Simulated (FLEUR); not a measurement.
## DyB2C2: parallel and opposed starts

Aim: find out whether DyB2C2 carries moments, and which collinear order costs least.

Program: FLEUR MaX-R8.1. Level of theory: PBE with U = 6 eV on Dy f; all-electron FLAPW, Dirac cores, scalar-relativistic bands. Results are calculated unless marked as measured.

## (1) The structure

Symmetry: P4/mbm, No. 127, tetragonal system. Conventional cell: a = 5.342 Å, b = 5.342 Å, c = 3.542 Å, α = 90.00°, β = 90.00°, γ = 90.00°. Dy has 8 C at 2.67 Å and 8 B at 2.73 Å nearest. Nearest to B lie 3 C at 1.52 to 1.60 Å and 1 B at 2.05 Å and 4 Dy at 2.73 Å. Nearest to C lie 3 B at 1.52 to 1.60 Å and 1 C at 2.46 Å and 4 Dy at 2.67 Å. Farther neighbours are not listed.

As a file:

```xyz
10
Lattice="5.3420 0.0000 0.0000 0.0000 5.3420 0.0000 0.0000 0.0000 3.5420" Properties=species:S:1:pos:R:3 pbc="T T T"
Dy    0.0000    0.0000    0.0000
Dy    2.6710    2.6710    0.0000
B     1.9445    4.6155    1.7710
B     0.7265    1.9445    1.7710
B     3.3975    0.7265    1.7710
B     4.6155    3.3975    1.7710
C     0.8707    3.5417    1.7710
C     1.8003    0.8707    1.7710
C     4.4713    1.8003    1.7710
C     3.5417    4.4713    1.7710
```

## (2) Order 1, typed as ferro ++

The parallel start comes first: it shows whether parallel moments hold. The U counters the self-interaction that shrinks the moments of a localised shell.

The file n_mmp_mat seeds the f occupations with whole cubic orbitals by Hund's first rule, so that the U acts from the first pass. inpgen writes inp.xml from crystal.txt; cutoffs, mixing, functional, smearing and local orbitals are then set in the file. The k list default-1 (kpts.xml, not shown) is a Γ-centred 6×6×10 mesh; where the ranks do not divide the number of points, some are split in two of half the weight.

File inp.xml:

```
<?xml version="1.0" encoding="UTF-8" standalone="no"?>
<fleurInput fleurInputVersion="0.39">
   <comment>
      DyB2C2
   </comment>
   <calculationSetup>
      <cutoffs Kmax="4.29" Gmax="12.9" GmaxXC="12.9" numbands="0"/>
      <scfLoop itmax="120" minDistance="0.0001" maxIterBroyd="15" imix="Anderson" alpha="0.05" precondParam="0.0" spinf="2.0" sdNocoIR="T"/>
      <coreElectrons ctail="T" frcor="F" kcrel="0" coretail_lmax="0"/>
      <xcFunctional name="pbe" relativisticCorrections="F"/>
      <magnetism jspins="2"/>
      <soc l_soc="F" theta="0.0" phi="0.0" spav="F"/>
      <expertModes spex="0" secvar="F"/>
      <geometryOptimization l_f="F" forcealpha="1.0" forcemix="BFGS" epsdisp="0.00001" epsforce="0.00001"/>
      <ldaU l_linMix="F" mixParam="0.05" spinf="1.0"/>
   </calculationSetup>
   <cell>
      <bzIntegration valenceElectrons="68.0" mode="hist" fermiSmearingEnergy="0.0055124">
         <kPointListSelection listName="default-1"/>
         <xi:include xmlns:xi="http://www.w3.org/2001/XInclude" href="kpts.xml"> </xi:include>
      </bzIntegration>
      <xi:include xmlns:xi="http://www.w3.org/2001/XInclude" href="sym.xml"> </xi:include>
      <bulkLattice scale="1.0">
         <bravaisMatrix>
            <row-1>   10.0949169576131990     0.0000000000000000     0.0000000000000000</row-1>
            <row-2>    0.0000000000000000    10.0949169576131990     0.0000000000000000</row-2>
            <row-3>    0.0000000000000000     0.0000000000000000     6.6934099333331991</row-3>
         </bravaisMatrix>
      </bulkLattice>
   </cell>
   <atomSpecies>
      <species name="Dysprosium5.002" element="Dy" atomicNumber="66">
         <mtSphere radius="2.8" gridPoints="925" logIncrement="0.014"/>
         <atomicCutoffs lmax="10" lnonsphr="8"/>
         <electronConfig flipSpins="F">
            <coreConfig>(1s1/2) (2s1/2) (2p1/2) (2p3/2) (3s1/2) (3p1/2) (3p3/2) (4s1/2) (3d3/2) (3d5/2) (4p1/2) (4p3/2) (4d3/2) (4d5/2)</coreConfig>
            <valenceConfig>(5s1/2) (5p1/2) (5p3/2) (6s1/2) (4f5/2) (4f7/2)</valenceConfig>
            <stateOccupation state="(4f5/2)" spinUp="3.0" spinDown="1.2857142857143"/>
            <stateOccupation state="(4f7/2)" spinUp="4.0" spinDown="1.7142857142857"/>
         </electronConfig>
         <energyParameters s="6" p="6" d="5" f="4"/>
         <ldaU l="3" U="6.0" J="0.0" l_amf="F"/>
         <lo type="SCLO" l="0" n="5" eDeriv="0"/>
         <lo type="SCLO" l="1" n="5" eDeriv="0"/>
      </species>
      <species name="Boron (B)" element="B" atomicNumber="5">
         <mtSphere radius="1.4" gridPoints="463" logIncrement="0.022"/>
         <atomicCutoffs lmax="6" lnonsphr="4"/>
         <electronConfig flipSpins="F">
            <coreConfig>(1s1/2)</coreConfig>
            <valenceConfig>(2s1/2) (2p1/2) (2p3/2)</valenceConfig>
            <stateOccupation state="(2p1/2)" spinUp="0.166667" spinDown="0.166667"/>
            <stateOccupation state="(2p3/2)" spinUp="0.333333" spinDown="0.333333"/>
         </electronConfig>
         <energyParameters s="2" p="2" d="3" f="4"/>
      </species>
      <species name="Carbon (C)" element="C" atomicNumber="6">
         <mtSphere radius="1.4" gridPoints="463" logIncrement="0.022"/>
         <atomicCutoffs lmax="6" lnonsphr="4"/>
         <electronConfig flipSpins="F">
            <coreConfig>(1s1/2)</coreConfig>
            <valenceConfig>(2s1/2) (2p1/2) (2p3/2)</valenceConfig>
            <stateOccupation state="(2p1/2)" spinUp="0.333333" spinDown="0.333333"/>
            <stateOccupation state="(2p3/2)" spinUp="0.666667" spinDown="0.666667"/>
         </electronConfig>
         <energyParameters s="2" p="2" d="3" f="4"/>
      </species>
   </atomSpecies>
   <atomGroups>
      <atomGroup species="Dysprosium5.002">
         <relPos label="                   1">.0000000000 .0000000000 .0000000000</relPos>
         <relPos label="                   2">1.000/2.000 1.000/2.000 .0000000000</relPos>
         <force calculate="T" relaxXYZ="TTT"/>
      </atomGroup>
      <atomGroup species="Boron (B)">
         <relPos label="                   3">.3640000000 -.1360000000 1.000/2.000</relPos>
         <relPos label="                   4">.1360000000 .3640000000 1.000/2.000</relPos>
         <relPos label="                   5">-.3640000000 .1360000000 1.000/2.000</relPos>
         <relPos label="                   6">-.1360000000 -.3640000000 1.000/2.000</relPos>
         <force calculate="T" relaxXYZ="TTT"/>
      </atomGroup>
      <atomGroup species="Carbon (C)">
         <relPos label="                   7">.1630000000 -.3370000000 1.000/2.000</relPos>
         <relPos label="                   8">.3370000000 .1630000000 1.000/2.000</relPos>
         <relPos label="                   9">-.1630000000 .3370000000 1.000/2.000</relPos>
         <relPos label="                  10">-.3370000000 -.1630000000 1.000/2.000</relPos>
         <force calculate="T" relaxXYZ="TTT"/>
      </atomGroup>
   </atomGroups>
   <output dos="F" band="F" slice="F">
      <bandDOS minEnergy="-.5*Htr" maxEnergy="0.5*Htr" sigma="0.015" storeEVData="T"/>
      <plotting iplot="0" polar="F">
         <plot TwoD="T" vec1="  1.0  0.0  0.0" vec2="  0.0  1.0  0.0" vec3="  0.0  0.0  1.0" zero="  0.0  0.0  0.0" file="plot"/>
      </plotting>
      <moessbauerParams electricFieldGradient="F" isomerShift="F" coreHyperfine="F" valenceHyperfine="F"/>
   </output>
</fleurInput>
```

File crystal.txt:

```
DyB2C2
&input film=F cartesian=F /
5.34200000000  0.00000000000  0.00000000000
0.00000000000  5.34200000000  0.00000000000
0.00000000000  0.00000000000  3.54200000000
1.8897261246
1.0 1.0 1.0

10
66 0.00000000000  0.00000000000  0.00000000000 : 5.002
66 0.50000000000  0.50000000000  0.00000000000 : 5.002
5 0.36400000000  0.86400000000  0.50000000000
5 0.13600000000  0.36400000000  0.50000000000
5 0.63600000000  0.13600000000  0.50000000000
5 0.86400000000  0.63600000000  0.50000000000
6 0.16300000000  0.66300000000  0.50000000000
6 0.33700000000  0.16300000000  0.50000000000
6 0.83700000000  0.33700000000  0.50000000000
6 0.66300000000  0.83700000000  0.50000000000

&kpt div1=6 div2=6 div3=10 gamma=T /
```

Launch:

```sh
$ OMP_NUM_THREADS=1 inpgen -f crystal.txt > inpgen.log  # inp.xml is then edited as shown
$ OMP_NUM_THREADS=1 mpirun -n 4 fleur_MPI > fleur.log
```

What it wrote:

```text
Welcome to FLEUR        (www.flapw.de)
      MaX-Release 8.1          (www.max-centre.eu)

 ========== k-point set info ==========
 Selected k-point list: default-1
 k-point list type: mesh
 6 x 6 x 10
 Number of k points: 60

 ------------Calculation Setup---------------------------
 Number of MPI-tasks      :            4
 Number of PE/node        :            4
 Number of OMP-threads    :            1
 k-points in parallel     :            4
 pe's per k-point         :            1
 No of k-point loops      :           15
 Eigenvalue solver        :       lapack
 Number of basis functions:          989
 Approximate size of matrices (H+S) per k-point:         0.015 GB
 --------------------------------------------------------
Nuclear radius smaller than smallest radial mesh point for atom type 2 -- skipping its core isomer shift
 Iteration:     1   Distance:      74.73843608 me/bohr^3
Nuclear radius smaller than smallest radial mesh point for atom type 2 -- skipping its core isomer shift
 Iteration:     2   Distance:      40.95651962 me/bohr^3
Nuclear radius smaller than smallest radial mesh point for atom type 2 -- skipping its core isomer shift
 Iteration:     3   Distance:      39.12514118 me/bohr^3
Nuclear radius smaller than smallest radial mesh point for atom type 2 -- skipping its core isomer shift
 Iteration:     4   Distance:      35.93887339 me/bohr^3
Nuclear radius smaller than smallest radial mesh point for atom type 2 -- skipping its core isomer shift
 Iteration:     5   Distance:      22.51270524 me/bohr^3
Nuclear radius smaller than smallest radial mesh point for atom type 2 -- skipping its core isomer shift
 Iteration:     6   Distance:      44.91033320 me/bohr^3
Nuclear radius smaller than smallest radial mesh point for atom type 2 -- skipping its core isomer shift
 Iteration:     7   Distance:      23.73503123 me/bohr^3
Nuclear radius smaller than smallest radial mesh point for atom type 2 -- skipping its core isomer shift
 Iteration:     8   Distance:      27.18561260 me/bohr^3
Nuclear radius smaller than smallest radial mesh point for atom type 2 -- skipping its core isomer shift
 Iteration:     9   Distance:      11.97672877 me/bohr^3
Nuclear radius smaller than smallest radial mesh point for atom type 2 -- skipping its core isomer shift
 Invalid elements in DFT+U matrix after mixing:
 Reset of history
 Iteration:    10   Distance:      11.87249923 me/bohr^3
Nuclear radius smaller than smallest radial mesh point for atom type 2 -- skipping its core isomer shift
[... 11 iterations left out ...]
 Iteration:    22   Distance:       0.06525893 me/bohr^3
Nuclear radius smaller than smallest radial mesh point for atom type 2 -- skipping its core isomer shift
 Iteration:    23   Distance:       0.05226103 me/bohr^3
Nuclear radius smaller than smallest radial mesh point for atom type 2 -- skipping its core isomer shift
 Iteration:    24   Distance:       0.00864961 me/bohr^3
Nuclear radius smaller than smallest radial mesh point for atom type 2 -- skipping its core isomer shift
 Iteration:    25   Distance:       0.00328004 me/bohr^3
Nuclear radius smaller than smallest radial mesh point for atom type 2 -- skipping its core isomer shift
 Iteration:    26   Distance:       0.00302083 me/bohr^3
Nuclear radius smaller than smallest radial mesh point for atom type 2 -- skipping its core isomer shift
 Iteration:    27   Distance:       0.00235421 me/bohr^3
Nuclear radius smaller than smallest radial mesh point for atom type 2 -- skipping its core isomer shift
 Iteration:    28   Distance:       0.00036641 me/bohr^3
Nuclear radius smaller than smallest radial mesh point for atom type 2 -- skipping its core isomer shift
 Iteration:    29   Distance:       0.00012079 me/bohr^3
Nuclear radius smaller than smallest radial mesh point for atom type 2 -- skipping its core isomer shift
 Iteration:    30   Distance:       0.00011425 me/bohr^3
Nuclear radius smaller than smallest radial mesh point for atom type 2 -- skipping its core isomer shift
 Iteration:    31   Distance:       0.00005655 me/bohr^3

 ********************************************************************
 Run finished successfully
 Stop message:
   all done
 ********************************************************************

--- out.xml (last complete iteration) ---
<iteration numberForCurrentRun="   31" overallNumber="   31">
         [... left out ...]
         <bandgap value="0.0133077691" units="eV"/>
         <sumValenceSingleParticleEnergies value="-2.2621767405" units="Htr"/>
         <FermiEnergy value="0.4252334144" units="Htr"/>
         <valenceDensity>
            <mtCharges spin="1">
               <mtCharge atomType="1" total="11.6865640" s="1.0829483" p="3.0434519" d="0.5360430" f="7.0125671"/>
               <mtCharge atomType="2" total="0.5940023" s="0.1909998" p="0.3852817" d="0.0159299" f="0.0015035"/>
               <mtCharge atomType="3" total="1.1064903" s="0.3609508" p="0.7369488" d="0.0076035" f="0.0008540"/>
            </mtCharges>
            <mtCharges spin="2">
               <mtCharge atomType="1" total="6.6180212" s="1.0773553" p="3.0296597" d="0.4438340" f="2.0554204"/>
               <mtCharge atomType="2" total="0.5953488" s="0.1916018" p="0.3860849" d="0.0158537" f="0.0015172"/>
               <mtCharge atomType="3" total="1.1141528" s="0.3622500" p="0.7434438" d="0.0074734" f="0.0008514"/>
            </mtCharges>
            <spinDependentCharge spin="1" total="39.1085256" interstitial="8.9334271" mtSpheres="30.1750985"/>
            <spinDependentCharge spin="2" total="28.8914744" interstitial="8.8174259" mtSpheres="20.0740484"/>
            <totalCharge value="68.0000000000"/>
         </valenceDensity>
         [... left out ...]
         <allElectronCharges>
            <spinDependentCharge spin="1" total="93.1085256" interstitial="8.9357859" mtSpheres="84.1727397"/>
            <spinDependentCharge spin="2" total="82.8914744" interstitial="8.8197859" mtSpheres="74.0716884"/>
            <totalCharge value="175.9999999601"/>
         </allElectronCharges>
         <magneticMomentsInMTSpheres units="muBohr">
            <globalMagMoment atomType="1" vec="0.00000   0.00000   5.06854"/>
            <localMagMoment atomType="1" vec="0.00000   0.00000   5.06854"/>
            <globalMagMoment atomType="2" vec="0.00000   0.00000  -0.00135"/>
            <localMagMoment atomType="2" vec="0.00000   0.00000  -0.00135"/>
            <globalMagMoment atomType="3" vec="0.00000   0.00000  -0.00766"/>
            <localMagMoment atomType="3" vec="0.00000   0.00000  -0.00766"/>
         </magneticMomentsInMTSpheres>
         <moessbauerParams unitsHFF="kG" unitsIS="e/bohr^3" unitsEFG="Htr/bohr^2">
         </moessbauerParams>
         <totalEnergy value="   -24588.6761601803" units="Htr">
            <sumOfEigenvalues value="   -15062.0524502106">
               <coreElectrons value="-15059.7902734701"/>
               <valenceElectrons value="-2.2621767405"/>
            </sumOfEigenvalues>
            <densityCoulombPotentialIntegral value="-41269.4472347681"/>
            <densityEffectivePotentialIntegral value="-42010.2146791696"/>
            <chargeDenXCDenIntegral value="-567.2654853626"/>
            <FockExchangeEnergyValence value="0.0000000000"/>
            <FockExchangeEnergyCore value="0.0000000000"/>
            <atomTypeDependentContributions atomType="1">
               <electronNucleiInteractionDifferentMTs value="29969.2059428836"/>
               <MadelungTerm value="-63.4371662962"/>
            </atomTypeDependentContributions>
            <atomTypeDependentContributions atomType="2">
               <electronNucleiInteractionDifferentMTs value="106.8423364706"/>
               <MadelungTerm value="-13.2855456832"/>
            </atomTypeDependentContributions>
            <atomTypeDependentContributions atomType="3">
               <electronNucleiInteractionDifferentMTs value="167.7563124882"/>
               <MadelungTerm value="-16.3149059320"/>
            </atomTypeDependentContributions>
            <dftUCorrection value="-1.9929233612"/>
            <tkbTimesEntropy value="0.0047272438"/>
            <freeEnergy value="-24588.6808874240"/>
            <extrapolationTo0K value="-24588.6785238021"/>
         </totalEnergy>
         <ldaUDensityMatrix>
            <densityMatrixFor spin="1" atomType="1" uIndex="1" l="3" U="6.00000000" J="0.00000000">
               (+0.99850,+0.00000) (+0.00000,+0.00000) (+0.00000,+0.00000) (+0.00000,+0.00000) (-0.00024,-0.00037) (+0.00000,+0.00000) (+0.00000,+0.00000)
               (+0.00000,+0.00000) (+1.00628,+0.00000) (+0.00000,+0.00000) (+0.00000,+0.00000) (+0.00000,+0.00000) (-0.00138,+0.00331) (+0.00000,+0.00000)
               (+0.00000,+0.00000) (+0.00000,+0.00000) (+1.00163,+0.00000) (+0.00000,+0.00000) (+0.00000,+0.00000) (+0.00000,+0.00000) (-0.00024,-0.00037)
               (+0.00000,+0.00000) (+0.00000,+0.00000) (+0.00000,+0.00000) (+0.99977,+0.00000) (+0.00000,+0.00000) (+0.00000,+0.00000) (+0.00000,+0.00000)
               (-0.00024,+0.00037) (+0.00000,+0.00000) (+0.00000,+0.00000) (+0.00000,+0.00000) (+1.00163,+0.00000) (+0.00000,+0.00000) (+0.00000,+0.00000)
               (+0.00000,+0.00000) (-0.00138,-0.00331) (+0.00000,+0.00000) (+0.00000,+0.00000) (+0.00000,+0.00000) (+1.00628,+0.00000) (+0.00000,+0.00000)
               (+0.00000,+0.00000) (+0.00000,+0.00000) (-0.00024,+0.00037) (+0.00000,+0.00000) (+0.00000,+0.00000) (+0.00000,+0.00000) (+0.99850,+0.00000)
            </densityMatrixFor>
            <densityMatrixFor spin="2" atomType="1" uIndex="1" l="3" U="6.00000000" J="0.00000000">
               (+0.00899,+0.00000) (+0.00000,+0.00000) (+0.00000,+0.00000) (+0.00000,+0.00000) (-0.00069,-0.00150) (+0.00000,+0.00000) (+0.00000,+0.00000)
               (+0.00000,+0.00000) (+1.00314,+0.00000) (+0.00000,+0.00000) (+0.00000,+0.00000) (+0.00000,+0.00000) (-0.00206,+0.00442) (+0.00000,+0.00000)
               (+0.00000,+0.00000) (+0.00000,+0.00000) (+0.00893,+0.00000) (+0.00000,+0.00000) (+0.00000,+0.00000) (+0.00000,+0.00000) (-0.00069,-0.00150)
               (+0.00000,+0.00000) (+0.00000,+0.00000) (+0.00000,+0.00000) (+0.01331,+0.00000) (+0.00000,+0.00000) (+0.00000,+0.00000) (+0.00000,+0.00000)
               (-0.00069,+0.00150) (+0.00000,+0.00000) (+0.00000,+0.00000) (+0.00000,+0.00000) (+0.00893,+0.00000) (+0.00000,+0.00000) (+0.00000,+0.00000)
               (+0.00000,+0.00000) (-0.00206,-0.00442) (+0.00000,+0.00000) (+0.00000,+0.00000) (+0.00000,+0.00000) (+1.00314,+0.00000) (+0.00000,+0.00000)
               (+0.00000,+0.00000) (+0.00000,+0.00000) (-0.00069,+0.00150) (+0.00000,+0.00000) (+0.00000,+0.00000) (+0.00000,+0.00000) (+0.00899,+0.00000)
            </densityMatrixFor>
         </ldaUDensityMatrix>
         <ldaUDensityMatrixConvergence>
            <distance spin="1" distance="0.000000"/>
            <distance spin="2" distance="0.000001"/>
         </ldaUDensityMatrixConvergence>
         <densityConvergence units="me/bohr^3">
            <chargeDensity spin="1" distance="0.0000391058"/>
            <chargeDensity spin="2" distance="0.0000249324"/>
            <overallChargeDensity distance="0.0000332201"/>
            <spinDensity distance="0.0000565526"/>
         </densityConvergence>
      </iteration>
```

It took 2.9 min on 4 MPI ranks of AMD EPYC 9R45, shared host; peak memory 0.49 GiB.

Spin moment in the muffin-tin sphere by atom:

```
atom  spin moment in the muffin-tin sphere (μB)
 Dy1                                       5.07
 Dy2                                       5.07
  B3                                       0.00
  B4                                       0.00
  B5                                       0.00
  B6                                       0.00
  C7                                      -0.01
  C8                                      -0.01
  C9                                      -0.01
 C10                                      -0.01
```

Read from the output:

```
free energy                                                       : -669092.0929 eV
program's band gap on this mesh (in a metal only a level spacing) : 0.01331 eV
magnetization                                                     : 10.22 μB
final state                                                       : ferromagnetic
```

After 31 cycles the largest moment stands at 5.07 μB.

(Continued in part 2 of 3.)

[Logs and program files are shortened in this print: banners, set-up blocks, solver, clock and traceback lines can be left out without a mark of their own.]

[Logs are printed without paths, hosts, clocks, repeated set-up lines and the standing remarks that a program may print on its own settings, such as how far it seeks lower states.]

[Hosts, paths, dates, database ids (printed as entryN), source tags and the programs' standing remarks are cut or masked in the printed files.]

[Where a cell is said to come from a database of computed structures, the database is the Materials Project.]
